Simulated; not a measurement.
# F_O (−1) in a 96-atom cell of HfO2 (P2_1/c)

Wanted: the geometry of F_O at charge −1 in HfO2 (P2_1/c), and the states that it brings. We take a cell of 96 host atoms with 1 O taken out and 1 F put in.

Main program and level: unnamed code; plane-wave PAW DFT, r2SCAN; relaxation and single points of a defect supercell at fixed charge in a uniform background.

### 1. The starting structure

The cell holds 96 atoms: 32 Hf, 63 O and 1 F. Cell: a = 10.229 Å, b = 10.363 Å, c = 10.593 Å, α = 90.0°, β = 99.5°, γ = 90.0°. It derives from HfO2 (space group P2_1/c). Nearest the centre at fractional (0.535, 0.583, 0.422): F84 at 0.00 Å, Hf73 at 2.04 Å, Hf2 at 2.05 Å, Hf88 at 2.14 Å, O91 at 2.53 Å, O22 at 2.57 Å, O81 at 2.79 Å, O93 at 2.79 Å. The cell carries charge −1.

Known beforehand: the electronic dielectric constant, principal values (4.68, 5.06, 5.10), and the static one, principal values (15.30, 19.46, 21.76), computed on the host (DFPT, PBEsol, on the r2SCAN cell), and a cell off the functional's own equilibrium shifts the ionic part.

The cell's shortest repeat is 10.2 Å.

### 2. Relaxing the atoms, r2SCAN

Each atom starts 0.05 Å or so off its site in a random direction. Forces are taken at one point at (¼, ¼, ¼). The cell holds 1 electron more than the neutral one, with a uniform background that keeps it neutral on the whole.

Input file qm1.relax/input.yaml:

```yaml
crystal:
  lattice:
    - [5.11472524, 0.0, 0.00439096]
    - [0.0, 5.18131434, 0.0]
    - [-0.8752188, 0.0, 5.22383757]
  atoms:
    - { symbol: Hf, position: [0.27617734, 0.45817284, 0.70826142] }
    - { symbol: Hf, position: [0.72382266, 0.95817284, 0.79173858] }
    - { symbol: Hf, position: [0.72382266, 0.54182716, 0.29173858] }
    - { symbol: Hf, position: [0.27617734, 0.04182716, 0.20826142] }
    - { symbol: O, position: [0.44799697, 0.74237157, 0.97842192] }
    - { symbol: O, position: [0.55200303, 0.24237157, 0.52157808] }
    - { symbol: O, position: [0.55200303, 0.25762843, 0.02157808] }
    - { symbol: O, position: [0.44799697, 0.75762843, 0.47842192] }
    - { symbol: O, position: [0.06994267, 0.33347536, 0.34426322] }
    - { symbol: O, position: [0.93005733, 0.83347536, 0.15573678] }
    - { symbol: O, position: [0.93005733, 0.66652464, 0.65573678] }
    - { symbol: O, position: [0.06994267, 0.16652464, 0.84426322] }
  supercell: [2, 2, 2]
  defects: [{ substitution: { at: 83, symbol: F } }]
total_charge: -1
basis:
  ecutwfc: 500
  xc_grid: 2
hamiltonian:
  xc: r2scan
  pseudopotentials: { kind: paw, paw: { folder: soft_1 } }
kpoints:
  mp_grid: { grid: [1, 1, 1], shift: [0.25, 0.25, 0.25] }
scf:
  occupations: { method: fixed }
  max_iter: 80
output:
  forces: true
  charged_corrections:
    epsilon: [[5.04, 0.0, 0.14], [0.0, 5.06, 0.0], [0.14, 0.0, 4.74]]
    static_epsilon: [[21.35, 0.0, 1.58], [0.0, 19.46, 0.0], [1.58, 0.0, 15.71]]
relax:
  f_tol: 0.02
  max_steps: 80
  random_displacement: { amplitude: 0.05, seed: 3100 }
checkpoint:
  write: "../qm1.relax.run"
  compress: false
  write_wavefunctions: true
  write_every: 100000
```

Command:

```sh
$ dft run input.yaml --threads 32 --pin off --max-ram 56524MiB --backend cuda --events-out ev --progress --plain --runs-dir out --max-vram 78GiB
```

Numbers of over 12 decimals in the logs are rounded to 6 here.

What it wrote:

```text
[... repeated set-up lines and file paths are left out, and long positions are rounded to six places ...]
Engine: dft, aarch64-unknown-linux-gnu
Pseudopotentials: kind: paw
Pseudopotential: Hf, paw, valence charge 26, recommended cutoff 500 eV (meta_gga), soft_1/Hf.paw
Pseudopotential: O, paw, valence charge 6, recommended cutoff 500 eV (meta_gga), soft_1/O.paw
Pseudopotential: F, paw, valence charge 7, recommended cutoff 500 eV (meta_gga), soft_1/F.paw
Functional definition: r2SCAN
  parameter k0 = 0.174
  parameter k1 = 0.065
  parameter a1 = 4.9479
  exchange = r2scan_x(k0 = k0, k1 = k1, a1 = a1)
  correlation = r2scan_c
[...]
Crystal: 96 atoms, lattice volume = 1107.655 Å³
Basis set: ecut = 500 eV, 28081 PW (Γ), exchange–correlation on 150×160×160 points (8 copies of the dense FFT grid, shifted against one another)
Bands: 731, of which v1, the nominal top of the filled ones, is band 609 counted from 1 (608 counted from 0)
Symmetry: 1 space group operations
k-points: 1
Non-local potential: Hf, projectors of the file, l = 0: 3, l = 1: 2, l = 2: 2, l = 3: 3
Non-local potential: O, projectors of the file, l = 0: 2, l = 1: 2, l = 2: 1
Non-local potential: F, projectors of the file, l = 0: 2, l = 1: 2, l = 2: 1
PAW form: soft (Blöchl's): semilocal exchange-correlation on the pseudo side does not see the compensation charge
PAW frozen core: Hf, regenerated for the run's functional (the file was generated under x = pbe(κ = 0.804, μ = 0.219515), c = pbe(β = 0.066725))
PAW frozen core: O, regenerated for the run's functional (the file was generated under x = pbe(κ = 0.804, μ = 0.219515), c = pbe(β = 0.066725))
PAW frozen core: F, regenerated for the run's functional (the file was generated under x = pbe(κ = 0.804, μ = 0.219515), c = pbe(β = 0.066725))
PAW one-centre angular grid: Hf, 974 points (default); XC on 224 Gauss nodes
PAW one-centre angular grid: O, 302 points (default); XC on 160 Gauss nodes
PAW one-centre angular grid: F, 302 points (default); XC on 160 Gauss nodes
Initial density: superposition of atomic densities (chi_scale 0.1, normalization cell, long waves kept (reshape's long-wave potential 0.30 eV rms))
Initial wavefunctions: pseudopotential atomic-orbital guess
[...]
Functional: x = r2scan, c = r2scan; τ floored in thin density (d = 2e-4 eV/Å³)
SCF iter   1: F=—  HF=-540306.311623 eV  |F-HF|=—  |Δ(HF+E_count)|=         —  Δρ=1.03e-1  dr2=1.16e2  dr2_τ=6.05e0  ethr=3.10e-3  ⟨swp⟩=4.0  Hψ=1976  notcnv=0  defer=114
preconditioner: auto → Resta (q_TF=auto, 2.772 Å⁻¹)  ε∞=4.6  [insulator: Δε(μ)=0.156 eV  Ē_g=20.003 eV  n_scr=414 (ndim 8)  ℏωp=37.9 eV  f_vac=0.008  ε∞_Penn≈4.6]
SCF iter   2: F=—  HF=-540290.850320 eV  |F-HF|=—  |Δ(HF+E_count)|=    1.55e1  Δρ=4.91e-2  dr2=2.28e1  dr2_τ=1.94e0  ethr=3.10e-3  ⟨swp⟩=4.0  Hψ=1921  notcnv=0  defer=115
[...]
SCF iter  14: F=-540288.123709 eV  HF=-540288.123712 eV  |F-HF|=3.86e-6  |Δ(HF+E_count)|=   2.25e-7  Δρ=1.19e-5  dr2=4.84e-6  dr2_τ=2.41e-7  ethr=8.21e-10  ⟨swp⟩=4.0  Hψ=2555  notcnv=0
SCF 1 converged in 14 iterations: F = -540288.123709 eV  dr2 = 4.84e-6
  greatest PAW one-centre occupation: 0.999 electrons in one spin orbital (limit 2), on the Hf atom at site 72 (counted from 0), in its partial waves of l = 3
relax step   1: F+E_penalty+E_count = -540288.12370856 eV  Δ(F+E_penalty+E_count) = +0.000e0 eV  max|allowed force component| = 3.393e0 eV/Å  Δτ_max = 0.0000 Å  (14 SCF iters, dr2 threshold 1.00e-5 eV, accepted)
[... the SCF cycles and remarks between the steps are left out from here to the last step ...]
relax step   2: F+E_penalty+E_count = -540290.15314550 eV  Δ(F+E_penalty+E_count) = -2.029e0 eV  max|allowed force component| = 9.360e-1 eV/Å  Δτ_max = 0.1381 Å  (7 SCF iters, dr2 threshold 1.00e-4 eV, accepted)
relax step   3: F+E_penalty+E_count = -540290.87579211 eV  Δ(F+E_penalty+E_count) = -7.226e-1 eV  max|allowed force component| = 4.922e-1 eV/Å  Δτ_max = 0.0900 Å  (7 SCF iters, dr2 threshold 5.48e-5 eV, accepted)
relax step   4: F+E_penalty+E_count = -540290.91042042 eV  Δ(F+E_penalty+E_count) = -3.463e-2 eV  max|allowed force component| = 3.792e-1 eV/Å  Δτ_max = 0.0527 Å  (7 SCF iters, dr2 threshold 1.84e-5 eV, accepted)
relax step   5: F+E_penalty+E_count = -540290.94007993 eV  Δ(F+E_penalty+E_count) = -2.966e-2 eV  max|allowed force component| = 1.589e-1 eV/Å  Δτ_max = 0.0274 Å  (6 SCF iters, dr2 threshold 3.98e-5 eV, accepted)
relax step   6: F+E_penalty+E_count = -540290.93978253 eV  Δ(F+E_penalty+E_count) = +2.974e-4 eV  max|allowed force component| = 1.310e-1 eV/Å  Δτ_max = 0.0542 Å  (7 SCF iters, dr2 threshold 4.44e-6 eV, rejected (line search))
relax step   7: F+E_penalty+E_count = -540290.94137060 eV  Δ(F+E_penalty+E_count) = -1.291e-3 eV  max|allowed force component| = 1.139e-1 eV/Å  Δτ_max = 0.0233 Å  (9 SCF iters, accepted)
relax step   8: F+E_penalty+E_count = -540290.94878591 eV  Δ(F+E_penalty+E_count) = -7.415e-3 eV  max|allowed force component| = 5.836e-2 eV/Å  Δτ_max = 0.0119 Å  (6 SCF iters, dr2 threshold 2.28e-6 eV, accepted)
relax step   9: F+E_penalty+E_count = -540290.94992662 eV  Δ(F+E_penalty+E_count) = -1.141e-3 eV  max|allowed force component| = 1.351e-2 eV/Å  Δτ_max = 0.0045 Å  (6 SCF iters, dr2 threshold 8.94e-7 eV, accepted)
[...]
relax step  10: F+E_penalty+E_count = -540290.94992661 eV  Δ(F+E_penalty+E_count) = +1.735e-8 eV  max|allowed force component| = 1.347e-2 eV/Å  Δτ_max = 0.0000 Å  (2 SCF iters, accepted)
[...]
SCF converged after 2 iterations
[...]
- { symbol: Hf, position: [0.361655, 0.770895, 0.644271] }
    - { symbol: Hf, position: [0.136351, 0.522012, 0.604222] }
    - { symbol: O, position: [0.225000, 0.870869, 0.988559] }
    - { symbol: O, position: [0.275157, 0.621784, 0.759828] }
    - { symbol: O, position: [0.276019, 0.628310, 0.510140] }
    - { symbol: O, position: [0.223993, 0.878375, 0.739385] }
    - { symbol: O, position: [0.033278, 0.668442, 0.671369] }
    - { symbol: O, position: [0.464034, 0.918847, 0.578765] }
    - { symbol: O, position: [0.465594, 0.832106, 0.826933] }
    - { symbol: O, position: [0.036892, 0.581904, 0.921705] }
    - { symbol: Hf, position: [0.638102, 0.230612, 0.353474] }
    - { symbol: Hf, position: [0.860834, 0.477921, 0.395721] }
    - { symbol: Hf, position: [0.862150, 0.270261, 0.146372] }
    - { symbol: Hf, position: [0.638814, 0.021936, 0.103660] }
    - { symbol: O, position: [0.716854, 0.374974, 0.490286] }
    - { symbol: O, position: [0.776706, 0.120669, 0.260193] }
    - { symbol: O, position: [0.777878, 0.127593, 0.009745] }
    - { symbol: O, position: [0.724034, 0.379392, 0.238669] }
    - { symbol: O, position: [0.536256, 0.168496, 0.170632] }
    - { symbol: O, position: [0.965395, 0.417799, 0.079080] }
    - { symbol: O, position: [0.964439, 0.331668, 0.328637] }
    - { symbol: O, position: [0.535314, 0.083096, 0.420924] }
    - { symbol: Hf, position: [0.638296, 0.228135, 0.855157] }
    - { symbol: Hf, position: [0.863783, 0.478489, 0.897634] }
    - { symbol: Hf, position: [0.862314, 0.270645, 0.645076] }
    - { symbol: Hf, position: [0.637634, 0.022040, 0.603981] }
    - { symbol: O, position: [0.725004, 0.370533, 0.989252] }
    - { symbol: O, position: [0.775839, 0.121449, 0.760701] }
    - { symbol: O, position: [0.775197, 0.130553, 0.510877] }
    - { symbol: O, position: [0.724346, 0.377978, 0.741564] }
    - { symbol: O, position: [0.535239, 0.168884, 0.671922] }
    - { symbol: O, position: [0.960300, 0.420991, 0.579390] }
    - { symbol: O, position: [0.965333, 0.332057, 0.828286] }
    - { symbol: O, position: [0.535468, 0.082114, 0.921575] }
    - { symbol: Hf, position: [0.645149, 0.737808, 0.349499] }
    - { symbol: Hf, position: [0.862801, 0.979699, 0.396260] }
    - { symbol: Hf, position: [0.863704, 0.770118, 0.145124] }
    - { symbol: Hf, position: [0.639471, 0.521197, 0.104119] }
    - { symbol: O, position: [0.721794, 0.875338, 0.489786] }
    - { symbol: O, position: [0.778990, 0.621351, 0.259837] }
    - { symbol: O, position: [0.778295, 0.627792, 0.009458] }
    - { symbol: O, position: [0.723039, 0.878822, 0.238727] }
    - { symbol: O, position: [0.536672, 0.665927, 0.174743] }
    - { symbol: O, position: [0.965912, 0.917295, 0.077309] }
    - { symbol: O, position: [0.964048, 0.831669, 0.328353] }
    - { symbol: F, position: [0.529205, 0.582991, 0.416858] }
    - { symbol: Hf, position: [0.638913, 0.729315, 0.853935] }
    - { symbol: Hf, position: [0.862763, 0.978904, 0.895334] }
    - { symbol: Hf, position: [0.860166, 0.771451, 0.643954] }
    - { symbol: Hf, position: [0.641078, 0.516046, 0.611358] }
    - { symbol: O, position: [0.725055, 0.870834, 0.988402] }
    - { symbol: O, position: [0.776768, 0.620317, 0.761191] }
    - { symbol: O, position: [0.762553, 0.629656, 0.509221] }
    - { symbol: O, position: [0.723640, 0.878385, 0.738710] }
    - { symbol: O, position: [0.535375, 0.666816, 0.668149] }
    - { symbol: O, position: [0.963959, 0.918754, 0.579239] }
    - { symbol: O, position: [0.964067, 0.831881, 0.827359] }
    - { symbol: O, position: [0.536226, 0.582988, 0.921035] }
```

Elapsed: 16 s, on 1 × NVIDIA GB200 with 32 threads of Arm Neoverse V2, shared host; peak memory 2.6 GiB; 44 s of CPU time.

The steps of the relaxation:

| step | energy less that of the first step (eV) | largest force component (eV/Å) |
| --- | --- | --- |
| 1 | 0.0000 | 3.3929 |
| 2 | -2.0294 | 0.9360 |
| 3 | -2.7521 | 0.4922 |
| 4 | -2.7867 | 0.3792 |
| 5 | -2.8164 | 0.1589 |
| 6 | -2.8161 | 0.1310 |
| 7 | -2.8177 | 0.1139 |
| 8 | -2.8251 | 0.0584 |
| 9 | -2.8262 | 0.0135 |
| 10 | -2.8262 | 0.0135 |

Relaxation step 6 was tried and not accepted.

The atoms that moved most (Å, from the sites as typed, ahead of the random displacement, the mean shift of all atoms taken out):

```
atom      dx      dy      dz  length
 Hf2  -0.136  -0.080  -0.013   0.159
 O91  -0.135   0.009  -0.013   0.135
Hf73   0.081   0.091  -0.045   0.129
  O5  -0.093   0.002   0.023   0.096
Hf88   0.018  -0.050   0.079   0.095
 O53  -0.075   0.040   0.015   0.086
 F84  -0.050  -0.002  -0.051   0.071
 O70  -0.051   0.045   0.020   0.070
```

The largest force component ends at 0.0135 eV/Å, within the tolerance of 0.02 eV/Å. The energy fell by 2.83 eV, counted from the randomly displaced start.

Neighbours of F84 at the end:

| atom | distance (Å) |
| --- | --- |
| Hf2 | 2.163 |
| Hf73 | 2.184 |
| Hf88 | 2.294 |
| O91 | 2.474 |
| O22 | 2.543 |
| O81 | 2.718 |
| O35 | 2.753 |
| O11 | 2.777 |
| O93 | 2.791 |
| O30 | 2.837 |

### 3. Single point on the relaxed structure

The relaxed structure is kept and the sampling changed to a 2×2×2 shifted mesh. This run also reports how far each state near the gap is spread.

The sampling is now a 2×2×2 shifted mesh.

Input file qm1.point/input.yaml:

```yaml
crystal:
  checkpoint: "../qm1.relax.run"
  host: checkpoint
total_charge: -1
basis:
  ecutwfc: 500
  xc_grid: 2
hamiltonian:
  xc: r2scan
  pseudopotentials: { kind: paw, paw: { folder: soft_1 } }
kpoints:
  mp_grid: { grid: [2, 2, 2], shift: [0.5, 0.5, 0.5] }
scf:
  occupations: { method: fermi_dirac, width: 0.01 }
  max_iter: 80
output:
  forces: true
  eigenvalues: true
  charged_corrections:
    epsilon: [[5.04, 0.0, 0.14], [0.0, 5.06, 0.0], [0.14, 0.0, 4.74]]
    static_epsilon: [[21.35, 0.0, 1.58], [0.0, 19.46, 0.0], [1.58, 0.0, 15.71]]
    defect_position: [0.534971, 0.583262, 0.422132]
  eigenstates: { localisation: true }
  populations: true
  band_densities: [{ bands: [v1, v1] }, { bands: [c1, c1] }]
  write_density: true
  write_potential: true
  volumetric_format: npy
checkpoint:
  read: "../qm1.relax.run"
  write: "../qm1.point.run"
  compress: false
  write_wavefunctions: false
  write_every: 100000
```

What it wrote:

```text
crystal.checkpoint: the structure is that of <dir>, a `relax` run, at its step 10: its result, under r2scan at a charge of -1 e; 96 atoms read, 0 with a starting moment; crystal.structure_sha256 for t [...]
[...]
Crystal: 96 atoms, lattice volume = 1107.655 Å³
Basis set: ecut = 500 eV, 28081 PW (Γ), exchange–correlation on 150×160×160 points (8 copies of the dense FFT grid, shifted against one another)
Bands: 731, of which v1, the nominal top of the filled ones, is band 609 counted from 1 (608 counted from 0)
[...]
SCF iter   2: F=—  HF=-540290.961887 eV  |F-HF|=—  |Δ(HF+E_count)|=   4.22e-3  Δρ=4.45e-4  dr2=2.57e-3  dr2_τ=1.83e-4  ethr=1.61e-6  ⟨swp⟩=3.2  Hψ=3423  notcnv=0  defer=1
[...]
SCF iter   6: F=—  HF=-540290.962130 eV  |F-HF|=—  |Δ(HF+E_count)|=   5.48e-8  Δρ=1.37e-5  dr2=1.87e-6  dr2_τ=1.78e-7  ethr=9.18e-10  ⟨swp⟩=2.0  Hψ=5360  notcnv=0
SCF iter   7: F=—  HF=-540290.962130 eV  |F-HF|=—  |Δ(HF+E_count)|=   3.56e-8  Δρ=5.76e-6  dr2=3.81e-7  dr2_τ=3.91e-8  ethr=1.53e-10  ⟨swp⟩=2.0  Hψ=5360  notcnv=0
[...]
SCF 1 converged in 9 iterations: F = -540290.962130 eV  dr2 = 1.57e-8
[...]
SCF converged after 9 iterations
[...]
--- Löwdin populations: 96 sites ---
[...]
spilling = 0.002694 (of n_electrons = 1218.000000)
--- Band densities, each state counted as filled ---
[...]
```

Run time: 7.8 s. Hardware: 1 × NVIDIA GB200 with 32 threads; peak memory 4 GiB.

The column dr2 measures how far the density is from self-consistency, as an energy; F and HF (Harris–Foulkes) agree once it is small.

Under r2SCAN at a 2×2×2 shifted mesh the largest force component on this structure is 0.12 eV/Å, so it isn't at rest in these settings.

From eigenstates.tsv, first k-point; energies on the run's zero. The participation number counts the atoms that a state is spread over, of 96; bands count from 0.

```
spin  band  energy (eV)  occupation  participation  largest share on  share
both   603       12.142        2.00           42.9               O57   0.05
both   604       12.211        2.00           60.7               O34   0.03
both   605       12.255        2.00           37.3               O45   0.04
both   606       12.410        2.00           19.9               O47   0.08
both   607       12.473        2.00           21.8               O82   0.06
both   608       17.270        2.00           49.9               Hf2   0.06
both   609       17.446        0.00           58.8              Hf61   0.03
both   610       17.529        0.00           65.5              Hf73   0.03
both   611       17.674        0.00           46.5               Hf2   0.07
both   612       17.688        0.00           56.5              Hf73   0.05
both   613       17.742        0.00           59.6               Hf2   0.03
```

Under r2SCAN at the first k-point of a 2×2×2 shifted mesh, the highest filled state is spread over 50 of 96 atoms, and the lowest empty one, 0.18 eV above it, is spread over 59 of 96 atoms.

From the caveats of place-levels on the r2SCAN run of this state at a 2×2×2 shifted mesh, each cut to its opening words:

- charge −1: it parts from the run at its places by a charge that spreads by about 4 Å along one vector (1.7 Å or more is wide), by its potential at epsilon [[5.04, 0, [...]
- charge −1: a band-filling correction moves a carrier to the host's band edge, which changes its energy by -0.105 eV
- charge −1: the host's ions (past the first shell or, of a walk that freed a part, those that it held) aren't shown at rest: they stand up to 0.142 Å off their sites, 0.62 [...]

### 4. What came out

| Property | Result |
| --- | --- |
| charge | −1 |
| total moment | none, the run has no spin polarisation |
| energy gained in the first finished relaxation of this state as set up | 2.83 eV, from the randomly displaced start |
| largest displacement from the ideal sites | 0.16 Å |
| neighbours of F84 | Hf 2.16, Hf 2.18, Hf 2.29, O 2.47, O 2.54, O 2.72, O 2.75, O 2.78 Å |
| move of F84 off its site | 0.07 Å |
| highest filled state at the first k-point | spread over 50 of 96 atoms |
| lowest empty state at the first k-point | 0.18 eV above it, spread over 59 of 96 atoms |

At charge −1 the cell relaxes by 2.83 eV from its start (a figure that depends in part on that start) in its first finished relaxation; after the last one (r2SCAN) atoms stand up to 0.16 Å from the ideal sites; at the first k-point the highest filled state is spread over 50 of 96 atoms and the lowest empty one lies 0.18 eV above it. place-levels (r2SCAN) holds charge −1 at 0 μB (lowest) and 2 μB (0.09 eV over the lowest), and puts (0/−1) at 4.66 eV (with band filling) above the valence top, with a gap of 4.60 eV. The energy fell by 2.826 eV from the randomly displaced start; against the sites as typed, Hf2 ends farthest off, by 0.16 Å, once the mean shift is taken out. Against a neutral run at the same places, place-levels reads the difference in charge as wide (4.02 Å where it is widest against the cell, wide from 1.75 Å); the carrier so read can be that of either run. Under r2SCAN at a 2×2×2 shifted mesh, the place-levels run that reads this state adds a band-filling term of -0.11 eV, which it does where it finds carriers beyond a band edge of the host. Keep in mind: r2SCAN makes the gap too small and tends to spread out bound carriers; spin–orbit coupling, which can matter with heavy atoms, is left out; force components of up to 0.12 eV/Å remain in a run at the final settings.

[Logs are printed without paths, hosts, clocks, repeated set-up lines and the standing remarks that a program may print on its own settings, such as how far it seeks lower states.]

[Hosts, paths, dates, database ids (printed as entryN), source tags and the programs' standing remarks are cut or masked in the printed files.]

[A defect's name tells the site on which it was built; relaxed atoms can leave that site.]

[For some hosts the program warned that the k-mesh of the response run may be too coarse for force constants and the static dielectric constant; such warnings are not shown here.]
